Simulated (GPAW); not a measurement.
## CdCl2 (R-3m): G0W0 with GPAW, start to end

How does a plane-wave GW calculation on CdCl2 (R-3m) run from the first input to the gap?

Main program and level: GPAW 26.7.0; LDA and many-body steps on it, plane waves.

The database entry behind the starting cell has ideal inner coordinates that were not refined, so it need not match the best structure at ambient conditions.

## 1. The structure

It takes space group R-3m (No. 166, trigonal). The conventional cell has a = 3.850 Å, b = 3.850 Å, c = 17.460 Å, α = 90.00°, β = 90.00°, γ = 120.00°. Nearest to Cd lie 6 Cl at 2.66 Å. Nearest to Cl lie 3 Cd at 2.66 Å. Farther neighbours and most contacts between anions are not listed.

The cell and positions come from the Crystallography Open Database and are kept as given unless a step says otherwise.

## 2. Ground state

This step: GPAW 26.7.0; DFT, LDA, plane waves, PAW.

The ground-state density comes first.

Input file run.py:

```python
import json
import numpy as np
from gpaw.mpi import world
from ase import Atoms
from gpaw import GPAW, PW, FermiDirac

atoms = Atoms(['Cd', 'Cl', 'Cl'],
    cell=[[1.9250000000, 1.1113992682, 5.8200000000],
      [-1.9250000000, 1.1113992682, 5.8200000000],
      [0.0000000000, -2.2227985364, 5.8200000000]],
    scaled_positions=[[0.0000000000, 0.0000000000, 0.0000000000],
      [0.2500000000, 0.2500000000, 0.2500000000],
      [0.7500000000, 0.7500000000, 0.7500000000]],
    pbc=(True, True, True))
calc = GPAW(mode=PW(450),
    xc='LDA',
    kpts={'size': (8, 8, 8), 'gamma': True},
    occupations=FermiDirac(0.001),
    nbands=-7,
    convergence={'density': 1e-6, 'bands': -3},
    maxiter=100,
    txt='gs.txt')
atoms.calc = calc
res = {'energy': atoms.get_potential_energy()}
kpts = calc.get_ibz_k_points()
res['kpts'] = kpts
res['eigenvalues'] = [calc.get_eigenvalues(kpt=k) for k in range(len(kpts))]
res['n_electrons'] = calc.get_number_of_electrons()
calc.write('gs.gpw')

if world.rank == 0:
    with open('result.json', 'w') as f:
        json.dump(res, f, default=lambda x: x.tolist())
```

Launch:

```console
mpirun -n 4 gpaw python run.py
```

Numbers of over 12 decimals in the logs are rounded to 6 here.

The log of the run:

```text
__  _  _
 | _ |_)|_||  |
 |__||  | ||/\| - 26.7.0

Input parameters:
  mode=PW(ecut=450.000000),
  convergence={'density': 1e-06, 'bands': -3},
  kpts=MonkhorstPack(size=(8, 8, 8), gamma=True),
  maxiter=100,
  nbands=-7,
  occupations=Occupations(name='fermi-dirac', width=0.001, fixmagmom=False),
  xc=XC(name='LDA')
  [... matrices ...]
Diagonalizing LCAO Hamiltonian
Converting LCAO to pw mode

       Cl

       Cl

       Cd

Atoms  # Å, Bohr magnetons
|   | symbol |        x |        y |         z |    initial magnetic moments |
| 0 |     Cd | 0.000000 | 0.000000 |  0.000000 | ( 0.0000,  0.0000,  0.0000) |
| 1 |     Cl | 0.000000 | 0.000000 |  4.365000 | ( 0.0000,  0.0000,  0.0000) |
| 2 |     Cl | 0.000000 | 0.000000 | 13.095000 | ( 0.0000,  0.0000,  0.0000) |

Unit cell  # Å
| periodic |         x |         y |        z |  lengths |    angles |
|      yes |  1.925000 |  1.111399 | 5.820000 | 6.230027 | 35.996439 |
|      yes | -1.925000 |  1.111399 | 5.820000 | 6.230027 | 35.996439 |
|      yes |  0.000000 | -2.222799 | 5.820000 | 6.230027 | 35.996439 |

Number of symmetries: 12
Symmetry operations  # r_c * U_cc + t_c -> r_c
|    | kind |            matrix            |
|  0 |  E   |  1, 0, 0,  0, 1, 0,  0, 0, 1 |
|  1 |  σ   |  1, 0, 0,  0, 0, 1,  0, 1, 0 |
|  2 |  σ   |  0, 1, 0,  1, 0, 0,  0, 0, 1 |
|  3 |  C3  |  0, 1, 0,  0, 0, 1,  1, 0, 0 |
|  4 |  C3  |  0, 0, 1,  1, 0, 0,  0, 1, 0 |
|  5 |  σ   |  0, 0, 1,  0, 1, 0,  1, 0, 0 |
|  6 |  C2  |  0, 0,-1,  0,-1, 0, -1, 0, 0 |
|  7 |  S6  |  0, 0,-1, -1, 0, 0,  0,-1, 0 |
|  8 |  S6  |  0,-1, 0,  0, 0,-1, -1, 0, 0 |
|  9 |  C2  |  0,-1, 0, -1, 0, 0,  0, 0,-1 |
| 10 |  C2  | -1, 0, 0,  0, 0,-1,  0,-1, 0 |
| 11 |  i   | -1, 0, 0,  0,-1, 0,  0, 0,-1 |

BZ-sampling:
  Number of BZ points: 512
  Number of IBZ points: 65

  Monkhorst-Pack size: [8, 8, 8]
  Monkhorst-Pack shift: [0.0625, 0.0625, 0.0625]

K-points  # in reciprocal-cell coordinates
|     |                                coordinates |     weight |
|   0 | (  0.00000000,   0.00000000,   0.00000000) | 0.00195312 |
|   1 | (  0.12500000,   0.00000000,  -0.12500000) | 0.01171875 |
|   2 | (  0.12500000,   0.00000000,   0.00000000) | 0.01171875 |
|   3 | (  0.12500000,   0.12500000,  -0.12500000) | 0.01171875 |
|   4 | (  0.12500000,   0.12500000,   0.00000000) | 0.01171875 |
|   5 | (  0.12500000,   0.12500000,   0.12500000) | 0.00390625 |
|   6 | (  0.25000000,  -0.12500000,  -0.12500000) | 0.01171875 |
|   7 | (  0.25000000,   0.00000000,  -0.25000000) | 0.01171875 |
|   8 | (  0.25000000,   0.00000000,  -0.12500000) | 0.02343750 |
|   9 | (  0.25000000,   0.00000000,   0.00000000) | 0.01171875 |
| ... |                                            |            |
|  64 | (  0.50000000,   0.50000000,   0.50000000) | 0.00195312 |

Plane wave coefficients: 1647
Cutoff: 450.000000 eV

Spin-components: 1 (collinear spins)
Bands:           20
Projectors:      16
Spin-degeneracy: 2
Datatype:        complex128

  Storage: CPU
  Wave functions: 34_257_600 bytes (8_564_400 per core)
  Projectors: 39_396_240 bytes (9_849_060 per core)
  [... matrices ...]
Parallelization:
  kpt:    4
  domain: 1
  band:   1

Density:
  Valence electrons: 26.0
  Components: 1
  Grid points: [32 32 32]
  Charge: 0.0  # |e|

Potential:
  Grid points: [32 32 32]

species:
  Cd:
    name:    Cadmium
    Z:       48.0
    valence: 12
    core:    36
    charge:  0.0  # [|e|]
    compensation charges:
      type: gauss
      rc: 0.38  # [Å]
      lmax: 2
    cutoffs:
      filter: 2.12  # [Å]
      core: 2.62  # [Å]
    projectors
    | kind |    occ | energy [eV] | rcut [Å] |
    |   5s |  2.000 |      -5.950 |    1.191 |
    |   5p |  0.000 |      -1.328 |    1.228 |
    |   4d | 10.000 |     -11.904 |    1.164 |
    |    s |        |      21.261 |    1.191 |
    |    p |        |      25.883 |    1.228 |
    |    d |        |      15.307 |    1.164 |

    Using partial waves for Cd as LCAO basis

  Cl:
    name:    Chlorine
    Z:       17.0
    valence: 7
    core:    10
    charge:  0.0  # [|e|]
    compensation charges:
      type: gauss
      rc: 0.25  # [Å]
      lmax: 2
    cutoffs:
      filter: 1.40  # [Å]
      core: 1.49  # [Å]
    projectors
    | kind |    occ | energy [eV] | rcut [Å] |
    |   3s |  2.000 |     -20.688 |    0.794 |
    |   3p |  5.000 |      -8.701 |    0.794 |
    |    s |        |       6.523 |    0.794 |
    |    p |        |      18.511 |    0.794 |
    |    d |        |       0.000 |    0.794 |

    Using partial waves for Cl as LCAO basis

Reference energy: -177074.225918  # eV

eigensolver:
  PPCG
  Converge bands: -3
  niter=2

density mixing:
  MSR1-Mixer
  Pratt-step length: 0.05
  Maximum mixing coefficient: 0.75
  Old densities: 10
  SVD Regularization: 0.005
  Good broyden scale: 1.0
  Trust region scale: 1.0
  Backstep threshold: 4.0
  History deletion threshold: 6.0
  Fourier metric: weight=20.0, sigma=0.015

occupation numbers:
  Fermi-Dirac:
    width: 0.0010  # eV

poisson solver:
  ecut: 3600.000000  # eV

xc functional:
  name: None

Initialization done in: 1.459 s

convergence criteria:
- Maximum integral of absolute [dens]ity change: 1e-06 electrons / valence electron
- Maximum [total energy] change in last 3 cyles: 0.0005 eV / valence electron
- Maximum integral of absolute [eigenst]ate change: 4e-08 eV^2 / valence electron
maximum number of iterations: 100

SCF iterations
|iter     |     time |      energy | eigst |  dens |
|iter:   1|  |   -9.902562 | +0.73 |       |
|iter:   2|  |   -9.776515 | -0.34 | -1.23 |
|iter:   3|  |   -9.324962 | -1.13 | -1.27 |
|iter:   4|  |   -9.313190 | -2.63 | -1.80 |
|iter:   5|  |   -9.312239c| -3.73 | -2.32 |
|iter:   6|  |   -9.312208c| -4.69 | -2.91 |
|iter:   7|  |   -9.312205c| -5.89 | -3.60 |
|iter:   8|  |   -9.312205c| -6.95 | -4.12 |
|iter:   9|  |   -9.312205c| -7.57c| -4.66 |
|iter:  10|  |   -9.312205c| -8.04c| -5.55 |
|iter:  11|  |   -9.312205c| -8.48c| -6.24c|

Converged in 11 steps
SCF loop duration: 12.957 s (1.178 s/step)
Energy contributions relative to reference atoms: (reference = -177074.225918)
  [... matrices ...]
Energy contributions:
  Kinetic:          16.313049
  Coulomb:         -15.023942
  Zero:              0.040480
  External:          0.000000
  Xc:              -10.641793
  Entropy:          -0.000000
  Spinorbit:         0.000000
  ----------------------------
  Free energy:      -9.312205
  Extrapolated:     -9.312205

dipole moment: (0.000000, 0.000000, -57.264491)  # |e|*Ang

Fermi level: 2.661
Eigenvalues  # (at kpt = [0.000, 0.000, 0.000])
| band index |      eig [eV] | occ [0-2] |
|          0 |       -12.558 |     2.000 |
|        ... |               |           |
|          5 |        -4.949 |     2.000 |
|          6 |        -4.949 |     2.000 |
|          7 |        -1.987 |     2.000 |
|          8 |         0.505 |     2.000 |
|          9 |         0.505 |     2.000 |
|         10 |         0.936 |     2.000 |
|         11 |         0.936 |     2.000 |
|         12 |         0.939 |     2.000 |
|         13 |         4.234 |     0.000 |
|         14 |         6.963 |     0.000 |
|         15 |         9.885 |     0.000 |
|         16 |         9.885 |     0.000 |
|         17 |        11.868 |     0.000 |
|         18 |        12.677 |     0.000 |
|         19 |        12.677 |     0.000 |

Gap: 3.071 eV
Transition (v -> c):
  (s=0, k=60, n=12, [0.50, 0.50, 0.00]) -> (s=0, k=0, n=13, [0.00, 0.00, 0.00])
Direct/indirect transitions are different
Direct gap: 3.296 eV
Transition at: (s=0, k=0, n=12, [0.00, 0.00, 0.00])
# Writing to gs.gpw (mode='')
  [... matrices ...]
```

Wall time 16 s (4 MPI ranks of Arm Neoverse V1, shared host); peak memory 0.79 GiB.

Numbers from this step:

```
total energy               : -9.312 eV
gap                        : 3.071 eV
k of the valence top       : 0.5, 0.5, 0
k of the conduction bottom : 0, 0, 0
least direct gap           : 3.296 eV
```

The gap is indirect, with the least direct gap 0.22 eV higher.

## 3. Empty states on the mesh, 4×4×4 mesh, 98 bands

The sums over transitions need many empty states on a uniform mesh; this step solves for them.

Input file run.py:

```python
import json
import numpy as np
from gpaw.mpi import world
from gpaw import GPAW

calc = GPAW('gs.gpw').fixed_density(kpts={'size': (4, 4, 4), 'gamma': True},
    nbands=114,
    convergence={'bands': 98},
    txt='nscf.txt')
calc.write('full.gpw', mode='all')
res = {}
kpts = calc.get_ibz_k_points()
res['kpts'] = kpts
res['eigenvalues'] = [calc.get_eigenvalues(kpt=k) for k in range(len(kpts))]
res['n_electrons'] = calc.get_number_of_electrons()

if world.rank == 0:
    with open('result.json', 'w') as f:
        json.dump(res, f, default=lambda x: x.tolist())
```

Launch:

```console
mpirun -n 4 gpaw python run.py
```

The log of the run:

```text
Diagonalizing LCAO Hamiltonian
Converting LCAO to pw mode
convergence criteria:
- Maximum integral of absolute [eigenst]ate change: 4e-08 eV^2 / valence electron
maximum number of iterations: 100

SCF iterations
|iter     |     time |      energy | eigst |  dens |
|iter:   1|  |             | +3.99 |       |
|iter:   2|  |             | +2.79 |       |
|iter:   3|  |             | +1.68 |       |
[...]
|iter:  17|  |             | -7.04 |       |
|iter:  18|  |             | -7.33 |       |
|iter:  19|  |             | -7.58c|       |
SCF steps: 19
  __  _  _
 | _ |_)|_||  |
 |__||  | ||/\| - 26.7.0

Input parameters:
  mode=PW(ecut=450.000000),
  convergence={'bands': 98},
  gpts=array([32, 32, 32]),
  kpts=MonkhorstPack(size=(4, 4, 4), gamma=True),
  maxiter=100,
  nbands=114,
  occupations=Occupations(name='fermi-dirac', width=0.001, fixmagmom=False),
  parallel={},
  xc=XC(name='LDA')
# Writing to full.gpw (mode='all')
  [... matrices ...]

timing:  # [seconds]
  Total: 0.048  # ━━━━━━━━━━━━━━━━━━━━━━━━━━━━━━━━━━━━━━━━━━━━━━━━━━━━━━━━━━━
```

It took 36 s on 4 MPI ranks; peak memory 0.84 GiB.

This step gave:

```
gap                                                           : 3.071 eV
k of the valence top                                          : 0.5, 0.5, 0
k of the conduction bottom                                    : 0, 0, 0
least direct gap                                              : 3.296 eV
k points computed                                             : 13
lowest point of the top converged band, above the valence top : 56.2782 eV
```

On this mesh the gap is 3.071 eV.

## 4. Screening and self-energy, 4×4×4 mesh, 88 bands, screening to 65 eV

G0W0 replaces the xc potential by the self-energy, built once from these orbitals. Only a window of levels is corrected, while the sums run over the empty bands that the input names.

This step: G0W0 on LDA, plane waves, PAW.

Input file run.py:

```python
import json
import numpy as np
from gpaw.mpi import world
from gpaw.response.g0w0 import G0W0

gw = G0W0('full.gpw',
    filename='gw',
    kpts=[0, 10],
    bands=(11, 15),
    ecut=65,
    nbands=88,
    integrate_gamma='WS',
    ppa=True)
gw.calculate()
res = {mode: {k: v for k, v in r.items() if k != 'sigma_eskwn'}
       for mode, r in gw.all_results.items()}

if world.rank == 0:
    with open('result.json', 'w') as f:
        json.dump(res, f, default=lambda x: x.tolist())
```

Launch:

```console
mpirun -n 4 gpaw python run.py
```

The log of the run:

```text
Using integrator: PointIntegrator
FrequencyGridDescriptor(from 0.000+0.000j to 0.000+27.211j eV, 2 points)
Nonperiodic BCs:  [False False False]
Using integrator: PointIntegrator
FrequencyGridDescriptor(from 0.000+0.000j to 0.000+27.211j eV, 2 points)
Nonperiodic BCs:  [False False False]
  ___  _ _ _
 |   || | | |
 | | || | | |
 |__ ||_____|
 |___|

BZ k-points: Symmetries present (total): 12

  [... matrices ...]
64 k-points: 4 x 4 x 4 Monkhorst-Pack grid + [1/8,1/8,1/8]
13 k-points in the irreducible part of the Brillouin zone
       k-points in crystal coordinates                weights
   0:     0.00000000    0.00000000    0.00000000          1/64
   1:     0.25000000    0.00000000   -0.25000000          6/64
   2:     0.25000000    0.00000000    0.00000000          6/64
   3:     0.25000000    0.25000000   -0.25000000          6/64
   4:     0.25000000    0.25000000    0.00000000          6/64
   5:     0.25000000    0.25000000    0.25000000          2/64
   6:     0.50000000    0.00000000    0.00000000          3/64
   7:     0.50000000    0.25000000   -0.25000000          6/64
   8:     0.50000000    0.25000000    0.00000000         12/64
   9:     0.50000000    0.25000000    0.25000000          6/64
          ...
  12:     0.50000000    0.50000000    0.50000000          1/64

Distributing spins, k-points and bands (1 x 2 x 4) over 4 processes
Number of blocks: 1

Quasi particle states:
k-points (IBZ indices): [0, 10]
Band range: (11, 15)
  [... matrices ...]
Computational parameters:
Plane wave cut-off: 65 eV
Number of bands: 88
Coulomb cutoff: None
Broadening: 0.1 eV

fxc modes: GW
Kernel: RPA
Using Godby-Needs plasmon-pole approximation:
  Fitting energy: i*E0, E0 = 1.000 Hartree
Summing all q:

Calculating screened Coulomb potential
No Coulomb truncation
FrequencyGridDescriptor(from 0.000+0.000j to 0.000+27.211j eV, 2 points)
Removing empty qpoint cache files...

Calculating chi0 body with:
    Ground state adapter containing:
    Number of spins: 1
    Number of kpoints: 64
    Number of irreducible kpoints: 13
    Number of completely occupied states: 13
    Number of partially occupied states: 13
    Occupied states memory: 6.5 M / cpu

    Linear response parametrization:
    q_c: [0.0, 0.0, 0.0]
    Number of frequency points: 2
    Planewave cutoff: 65.0
    Number of bands: 88
    Number of planewaves: 97
    Broadening (eta): 1e-06
    comm.size: 4
    kncomm.size: 4
    blockcomm.size: 1

    Memory estimate of potentially large arrays:
        chi0_wGG: 0.287140 M / cpu
Integrating chi0 body.

Symmetries of q_c:
    Direct symmetries (Uq -> q): 12
    Indirect symmetries (TUq -> q): 0
In total 12 allowed symmetries.

  [... matrices ...]
13 groups of equivalent kpoints. 79.6875% reduction.

Integral kind: response function
Integrating chi0 head and wings.

Symmetries of q_c:
    Direct symmetries (Uq -> q): 12
    Indirect symmetries (TUq -> q): 0
In total 12 allowed symmetries.

  [... matrices ...]
13 groups of equivalent kpoints. 79.6875% reduction.

Integral kind: response function wings

Calculating chi0 body with:
    Ground state adapter containing:
    Number of spins: 1
    Number of kpoints: 64
    Number of irreducible kpoints: 13
    Number of completely occupied states: 13
    Number of partially occupied states: 13
    Occupied states memory: 6.5 M / cpu

    Linear response parametrization:
[... the further q-points ...]

Results:
f:      Occupation numbers
eps:     KS-eigenvalues [eV]
vxc:     KS vxc [eV]
exx:     Exact exchange [eV]
sigma:   Self-energies [eV]
dsigma:  Self-energy derivatives
Z:       Renormalization factors
qp:      QP-energies [eV]

k-point 0 (0): (0.000, 0.000, 0.000)                GW
band       f     eps     vxc     exx   sigma  dsigma       Z      qp
                                                                   GW
  11   1.000   0.936 -19.148 -23.106   3.002  -0.255   0.797   0.174
  12   1.000   0.939 -17.408 -21.298   2.947  -0.263   0.792   0.192
  13   0.000   4.234 -14.026  -9.451  -3.015  -0.196   0.836   5.538
  14   0.000   6.963 -10.472  -5.608  -3.474  -0.184   0.844   8.136

k-point 1 (10): (0.500, 0.500, 0.000)                GW
band       f     eps     vxc     exx   sigma  dsigma       Z      qp
                                                                   GW
  11   1.000   1.071 -19.135 -23.038   2.967  -0.254   0.797   0.325
  12   1.000   1.163 -18.874 -22.845   3.014  -0.256   0.796   0.402
  13   0.000   5.248 -14.222  -9.198  -3.141  -0.199   0.834   6.819
  14   0.000   7.369 -11.006  -6.075  -3.484  -0.189   0.841   8.586
```

It took 60 s on 4 MPI ranks; peak memory 1.4 GiB; 4 min of CPU time.

This step gave:

* G0W0 gap on the points computed: 5.137 eV
* least direct G0W0 gap on the computed points: 5.347 eV
* Z at the valence top: 0.7961
* Z at the conduction bottom: 0.8360
* starting gap on the mesh: 3.071 eV
* k of the valence top: 0.5, 0.5, 0
* k of the conduction bottom: 0, 0, 0

The gap on the mesh goes from 3.07 eV to 5.14 eV, a correction of +2.07 eV.

Limits: finite bands, cutoff and mesh; d shell near the gap, gap tends to lie low; no spin-orbit coupling. v1 is the top filled band, c1 the lowest empty one. The levels before and after the correction (eV, zero at the valence-band top of each column):

```csv
,conduction bottom,valence top
Kohn-Sham,3.07,0.00
G0W0,5.14,0.00
```

```csv
,level,energy (eV)
Kohn-Sham,Γ v2,-0.227
Kohn-Sham,Γ v1,-0.225
Kohn-Sham,Γ c1,3.071
Kohn-Sham,Γ c2,5.799
Kohn-Sham,(0.5 0.5 0) v2,-0.092
Kohn-Sham,(0.5 0.5 0) v1,0.000
Kohn-Sham,(0.5 0.5 0) c1,4.085
Kohn-Sham,(0.5 0.5 0) c2,6.206
G0W0,Γ v2,-0.228
G0W0,Γ v1,-0.210
G0W0,Γ c1,5.137
G0W0,Γ c2,7.735
G0W0,(0.5 0.5 0) v2,-0.076
G0W0,(0.5 0.5 0) v1,0.000
G0W0,(0.5 0.5 0) c1,6.417
G0W0,(0.5 0.5 0) c2,8.184
```

## 5. Where the time went

Times are wall times on 4 MPI ranks of Arm Neoverse V1, shared host, good to a factor of about two.

```
                     step  time  share  memory (GiB)
             ground state  16 s   15 %          0.79
 empty states on the mesh  36 s   32 %          0.84
screening and self-energy  60 s   53 %           1.4
```

## 6. Summary of results

```json
{"LDA gap": "3.07 eV, indirect", "G0W0 gap on the mesh": "5.14 eV", "GW settings": "4×4×4 mesh, 88 bands, screening to 65 eV, Godby-Needs plasmon pole", "known limits": "not at the basis limit; d shell near the gap, gap tends to lie low; no spin-orbit coupling"}
```

In words: G0W0 moves the gap on the mesh from 3.07 eV to 5.14 eV (+2.07 eV), with Z of 0.80 and 0.84 at the edges. Only 2 of the mesh's irreducible points were corrected, so a valley elsewhere could overtake. The dearest step here is «screening and self-energy». Bands and cutoff are finite, so the gap is not at the basis limit. The miss can reach some tenths of an eV and take either sign; the mesh is an error of its own. These stock PAW sets were not made for GW. In the G0W0 run levels were corrected at 2 k points alone, so a gap called «on the mesh» is the least over those, and an edge elsewhere would be missed. A d shell, filled or nearly so, lies near the gap. One-shot GW converges very slowly in bands there, not always from below, and on a semilocal start the gap tends to come out low; starts rich in exact exchange can overshoot instead. The many-body steps are scalar-relativistic: spin-orbit coupling is not in them.

[Paths, hosts, dates, memory and timing lines, banners, echoed tables and standing remarks are left out of the program output.]

[Logs are printed without paths, hosts, clocks, repeated set-up lines and the standing remarks that a program may print on its own settings, such as how far it seeks lower states.]

[Runs of the session that timed out or met a known fault of the program may be left out.]

[Hosts, paths, dates, database ids (printed as entryN), source tags and the programs' standing remarks are cut or masked in the printed files.]
